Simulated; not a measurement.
# Ga2SeS (model structure): what the settings do to the optical spectrum

How far do the settings move the optical read-outs of Ga2SeS (model structure)? The cell was made here by substitution or stacking, whether or not such a phase is known.

Main program and level: unnamed code; DFT, PBE, plane-wave PAW, default files, scalar-relativistic, independent-particle optical response without local fields.

## 1. The starting structure

The cell holds 4 atoms: 1 Se, 2 Ga and 1 S. Its edges and angles: a = 3.711 Å, b = 3.711 Å, c = 33.206 Å, α = 90.0°, β = 90.0°, γ = 60.0°. The S of the upper face replaced by Se in a single layer of GaS. Vacuum lies along c. The height across the vacuum is the one that the program set for its solve, not the one typed.

## 2. Relaxation

The structure was built or cut out here, so it is relaxed before any spectrum is computed.

This step: DFT, PBE, plane-wave PAW, default files, scalar-relativistic, relaxation.

Input file input.yaml:

```yaml
crystal:
  lattice:
    - [3.71080564, 0.0, 0.0]
    - [1.85540283, 3.21365195, 0.0]
    - [0.0, 0.0, 20.56739631]
  atoms:
    - { symbol: Se, position: [0.0, 0.0, 0.61433657] }
    - { symbol: Ga, position: [0.66666667, 0.66666667, 0.56098839] }
    - { symbol: Ga, position: [0.66666667, 0.66666667, 0.43901161] }
    - { symbol: S, position: [0.33333333, 0.33333333, 0.38566343] }
  periodic: [true, true, false]
kpoints:
  mp_grid: { grid: [8, 8, 1] }
scf:
  occupations: { method: fermi_dirac, width: 0.05 }
hamiltonian:
  xc: pbe
  pseudopotentials: { kind: paw }
output:
  forces: true
  stress: true
relax:
  f_tol: 0.02
  max_steps: 50
  cell: {}
```

On the command line:

```
> dft run input.yaml --threads 4 --pin off --max-ram 8192MiB --backend cpu --events-out ev --progress --plain --runs-dir out
```

Numbers of over 12 decimals in the logs are rounded to 6 here.

The log of the run:

```text
[...]
cell:  # Å, volume = 400.9447 Å³
    - [3.733927, -5.809477077813383e-9, 0]
    - [1.866964, 3.233676, 0]
    - [0, 0, 33.206422]
  atoms:
    - { symbol: Se, position: [6.013708043159761e-17, 3.238150491936625e-17, 0.381786] }
    - { symbol: Ga, position: [0.666667, 0.666667, 0.345480] }
    - { symbol: Ga, position: [0.666667, 0.666667, 0.271305] }
    - { symbol: S, position: [0.333333, 0.333333, 0.240189] }
[key lines of the parts left out:]
SCF converged after 8 iterations
Free energy (F): -13939.621817 eV
Fermi energy:    -4.980230 eV
P = ½ c Tr σ = 0.0244 N/m
```

Wall time 11 s (4 threads of Intel Xeon Platinum 8559C (Emerald Rapids), shared host); peak memory 0.75 GiB.

With the open boundary the program solves in a cell lengthened to 33.2 Å along the normal; volumes below are of that cell.

Relaxation path:

```tsv
step	energy less that of the first step (eV)	largest force component (eV/Å)	volume (Å³)
1	0.0000	1.2540	395.99
2	-0.0782	0.0853	398.22
3	-0.0793	0.0287	400.37
4	-0.0794	0.0061	400.94
5*	-0.0796	0.0060	400.94
```

Relaxation steps marked * repeat the geometry before them on a plane-wave basis chosen anew for their cell, so energy and pressure can jump there.

Forces are held to the 6 operations that the run works with; a distortion that breaks them can't arise in this run.

```tsv
cell as run	before	after	change
a (Å)	3.711	3.734	+0.6 %
b (Å)	3.711	3.734	+0.6 %
```

The atoms that moved most (Å, along periodic axes as changes of fractional coordinates times the final cell, across vacuum about the mean position):

```tsv
atom	dx	dy	dz	length
Ga2	0.000	0.000	-0.066	0.066
S4	0.000	0.000	0.044	0.044
Se1	0.000	0.000	0.042	0.042
Ga3	0.000	0.000	-0.020	0.020
```

Final coordinates:

```xyz
4
Lattice="3.7339 0.0000 0.0000 1.8670 3.2337 0.0000 0.0000 0.0000 33.2064" Properties=species:S:1:pos:R:3
Se    0.0000    0.0000   12.6778
Ga    3.7339    2.1558   11.4721
Ga    3.7339    2.1558    9.0091
S     1.8670    1.0779    7.9758
```

The relaxation ends with a largest force component of 0.0060 eV/Å.

## 3. Spectrum

With the density converged, the vertical transitions are summed over the zone.

This step: DFT, PBE, plane-wave PAW, default files, scalar-relativistic, independent-particle optical response without local fields.

Input file input.yaml:

```yaml
crystal:
  lattice:
    - [3.7339274017, -5.8e-09, 0.0]
    - [1.8669637059, 3.2336759828, 0.0]
    - [0.0, 0.0, 33.2064221917]
  atoms:
    - { symbol: Se, position: [0.0, 0.0, 0.3817863177] }
    - { symbol: Ga, position: [0.6666666667, 0.6666666667, 0.34547966] }
    - { symbol: Ga, position: [0.6666666667, 0.6666666667, 0.2713048544] }
    - { symbol: S, position: [0.3333333333, 0.3333333333, 0.2401893205] }
  periodic: [true, true, false]
kpoints:
  mp_grid: { grid: [8, 8, 1] }
scf:
  occupations: { method: fixed }
hamiltonian:
  xc: pbe
  pseudopotentials: { kind: paw }
output:
  optics:
    e_range: [0, 20]
    de: 0.05
    sigma: 0.15
    nscf_kmesh: { grid: [15, 15, 1] }
    bands: { spectra_wanted_up_to: 20 }
```

The log of the run:

```text
[...]
Crystal: 4 atoms, lattice volume = 400.945 Å³
Basis set: ecut = 420 eV, 7899 PW (Γ)
Bands: 29, of which v1, the nominal top of the filled ones, is band 24 counted from 1 (23 counted from 0)
[...]
k-points: 10 of 64 (time reversal used)
[...]
SCF 1 converged in 13 iterations: F = -13939.621813 eV  dr2 = 7.84e-12
[...]
SCF converged after 13 iterations
Free energy (F): -13939.621813 eV
[...]
Fermi energy:    -5.979711 eV
[...]
(head of the table of spectra)
# eps_inf(xx yy zz) = 2.681007 2.681007 2.515193
# eps_inf_bands = all
# eps_inf_summed_bands(xx yy zz) = 2.669419 2.669419 2.503538
# eps_inf_completed(xx yy zz) = 2.681007 2.681007 2.515193
# k_sum = mesh_cells
# eps2_relative_error = 0.0009
# eps_inf_relative_error = 0.0040
# f_sum_n_eff(xx yy zz) = 19.896064 19.896064 19.830129 of n_electrons = 48.000000
# f_sum_n_eff_momentum_only(xx yy zz) = 20.344885 20.344885 20.245984
# n_bands = 137
# n_bands_set_by = photon_energy
# valid_up_to_ev = 27.729423
# evaluated_top_ev = 78.900000
# all_electron_strengths = true
# band_completion = completed
# lanczos_steps = 5
# wanted_up_to_ev = 20.000000
# change_inside_cells = 0.0001 (estimated)
```

Run time: 89 s. Hardware: 4 threads; peak memory 1.8 GiB.

Read-outs, printed or worked out from the files:

- static polarisability along x: 4.442 Å
- onset (0.5 % absorbance, or the direct gap if higher): 2.186 eV
- strongest absorbance peak: 5.039 eV
- peak absorbance: 30.37 %
- least direct gap on the mesh: 1.986 eV
- bands summed: 137
- spectra valid up to: 27.73 eV
- program's estimate of the k-sum error in Im epsilon: 0.09 %
- electrons in the f-sum: 19.90

Table of absorbance of the free sheet, E ∥ x or y by photon energy; read off at these points:

photon energy (eV), absorbance of the free sheet, E ∥ x or y (%) and a bar:
```
      1.0        0.0 
      2.0        0.0 
      3.0        3.3 ###
      4.0       15.7 ################
      5.0       30.2 ##############################
      6.0       20.7 #####################
      7.0       10.9 ###########
      8.0        7.8 ########
      9.0        8.9 #########
      9.4       10.2 ##########
     10.0        8.1 ########
     11.0        5.3 #####
     12.0        3.5 ####
     13.0        2.7 ###
     14.0        2.5 ###
     15.0        2.6 ###
     16.0        2.2 ##
     17.0        2.3 ##
     18.0        2.1 ##
     19.0        1.7 ##
     20.0        1.7 ##
```

## 4. Settings drawn wide

A setting or two is moved away from the usual value to see whether the spectrum cares.

input.yaml: that of step 3 with these lines changed.

```diff
@@ -15,2 +15,3 @@
   occupations: { method: fixed }
+  eigensolver: { kind: davidson }
 hamiltonian:
@@ -25 +26,5 @@
     bands: { spectra_wanted_up_to: 20 }
+basis:
+  ecutwfc: "250 eV"
+  ecutrho_ratio: 4
+  precision: f64
```

The log of the run:

```text
Warning: basis.ecutwfc = 250 eV is below the records' recommended 420 eV, and the density's cutoff is lower with it unless basis.ecutrho_ratio is high enough to keep the records' density cutoff: compare with a run at a higher cutoff
Warning: basis.ecutrho_ratio = 4 (ecutrho = 1000 eV) is below the records' recommended 1680 eV
[...]
davidson cushion auto → on  (no smearing: the cushion is to keep the highest requested band from converging to the state above it; pin scf.eigensolver.cushion to override)
Crystal: 4 atoms, lattice volume = 400.945 Å³
Basis set: ecut = 250 eV, 3601 PW (Γ)
Bands: 29, of which v1, the nominal top of the filled ones, is band 24 counted from 1 (23 counted from 0)
Symmetry: 6 space group operations
[...]
k-points: 10 of 64 (time reversal used)
[...]
SCF iter   1: F=—  HF=-13937.001314 eV  |F-HF|=—  |Δ(HF+E_count)|=         —  Δρ=3.62e-3  dr2=3.96e-2  ethr=1.77e-3  ⟨swp⟩=10.7  Hψ=1261  notcnv=0
[...]
SCF iter  15: F=-13936.619077 eV  HF=-13936.619077 eV  |F-HF|=8.00e-11  |Δ(HF+E_count)|=  3.82e-11  Δρ=8.78e-9  dr2=7.04e-13  ethr=1.00e-12  ⟨swp⟩=2.0  Hψ=640  notcnv=0
SCF 1 converged in 15 iterations: F = -13936.619077 eV  dr2 = 7.04e-13
[...]
NSCF: frozen V_eff on 27 k-points
[...]
output.optics: what the bands over the 138 summed would add to eps1, eps2 and the energy-loss function is held between a lower and an upper bound (3 Lanczos steps). eps1, eps2 and their loss function (loss_summed_bands) are given on every row as the summed bands alone make them. Along an axis, on a row where the two bounds hold the loss function to about 1 % of the greater of itself and 0.5 % of |1/eps|, its cell (loss_completed) is given, with the completed eps1 and eps2 that it is formed of (a cell that is left empty reads nan in the table and null in the record). The two bounds hold it so along every axis on all 401 rows up to 20.000 eV. [rest of the remark cut]
SCF converged after 15 iterations
Free energy (F): -13936.619077 eV
[...]
Internal energy: -13936.619077 eV  (E = F + TS)
E sigma→0 (E₀):  -13936.619077 eV
Fermi energy:    -6.031144 eV
[...]
--- Band table (eV; the first three rows and the last of 10) ---
  k-point 0: bands = [... 20 lower, -7.2437, -6.3493, -6.3493, -6.1325, -4.1657, -2.8849, -1.1202, -1.1202, ... 1 higher]
  k-point 1: bands = [... 20 lower, -7.4413, -7.4021, -6.5892, -6.0311, -3.4254, -2.1610, -1.6846 (-1.6843°), -0.8626, ... 1 higher]
  k-point 2: bands = [... 20 lower, -8.2508, -7.8581, -7.0763, -6.1705, -3.2897, -2.5330, -1.8039, -0.5126, ... 1 higher]
  k-point 9: bands = [... 20 lower, -9.4292, -8.0490, -7.8955, -7.2565, -2.8854, -2.4699, -2.3124, 0.0707, ... 1 higher]
  ° read free of the cell's end (the report's vacuum.weakly_bound_levels)
```

Run time: 38 s. Hardware: 4 threads; peak memory 1.4 GiB; 2.5 min of CPU time.

The run finished with changed settings (basis.ecutwfc = "250 eV", basis.ecutrho_ratio = 4, scf.eigensolver.kind = "davidson" and basis.precision = "f64"); it serves as a test.

The static polarisability stays at 4.44 Å, the least direct gap goes from 1.99 to 1.97 eV, the onset goes from 2.19 to 2.16 eV and the strongest peak goes from 5.04 to 5.05 eV, in 43 % of the base run's time.

The runs together. Table of absorbance of the free sheet by photon energy; read off at these points:

```tsv
photon energy (eV)	sound run (%)	this run (%)
1.5	0	0
2.0	0.0314	0.0472
2.5	1.08	1.11
3.0	3.27	3.35
3.5	6.43	6.46
4.0	15.7	15.7
4.5	18.6	18.7
5.0	30.2	30.1
5.5	23.1	22.9
6.0	20.7	20.9
6.5	12.9	13.0
7.0	10.9	10.6
7.5	11.8	11.3
8.0	7.78	7.90
8.5	9.02	8.96
9.0	8.90	8.80
9.5	10.1	10.2
10.0	8.15	8.33
10.5	6.98	7.02
11.0	5.28	4.86
11.5	4.38	4.49
12.0	3.53	3.54
12.5	3.25	3.29
13.0	2.66	2.75
13.5	2.80	2.66
14.0	2.54	2.63
14.5	2.62	2.60
15.0	2.61	2.62
15.5	2.39	2.39
16.0	2.17	2.16
16.5	2.10	2.13
17.0	2.30	1.75
17.5	2.27	1.72
18.0	2.13	1.97
18.5	1.93	1.96
19.0	1.69	1.72
19.5	2.00	1.78
20.0	1.66	1.63
```

## 5. Summary of results

```
static polarisability along x                         : 4.44 Å
onset (0.5 % absorbance, or the direct gap if higher) : 2.19 eV
strongest absorbance peak                             : 5.04 eV
peak absorbance                                       : 30.4 %
```

In words: In the base run the highest peak of the absorbance is 30.4 % of normally incident light, at 5.04 eV (E ∥ x, up to 20 eV). Excitons and phonon-assisted transitions are missing, and so are local fields; PBE gaps are as a rule too small, which pulls the onset down and the polarisability up. In the base run ε includes the program's bounded estimate of what the bands above those summed add. In the base run the cell is 33.2 Å high, and the in-plane polarisability is (ε − 1) times that height over 4π; a run in another cell uses its own height.

[Logs are printed without paths, hosts, clocks, repeated set-up lines and the standing remarks that a program may print on its own settings, such as how far it seeks lower states.]

[Hosts, paths, dates, database ids (printed as entryN), source tags and the programs' standing remarks are cut or masked in the printed files.]
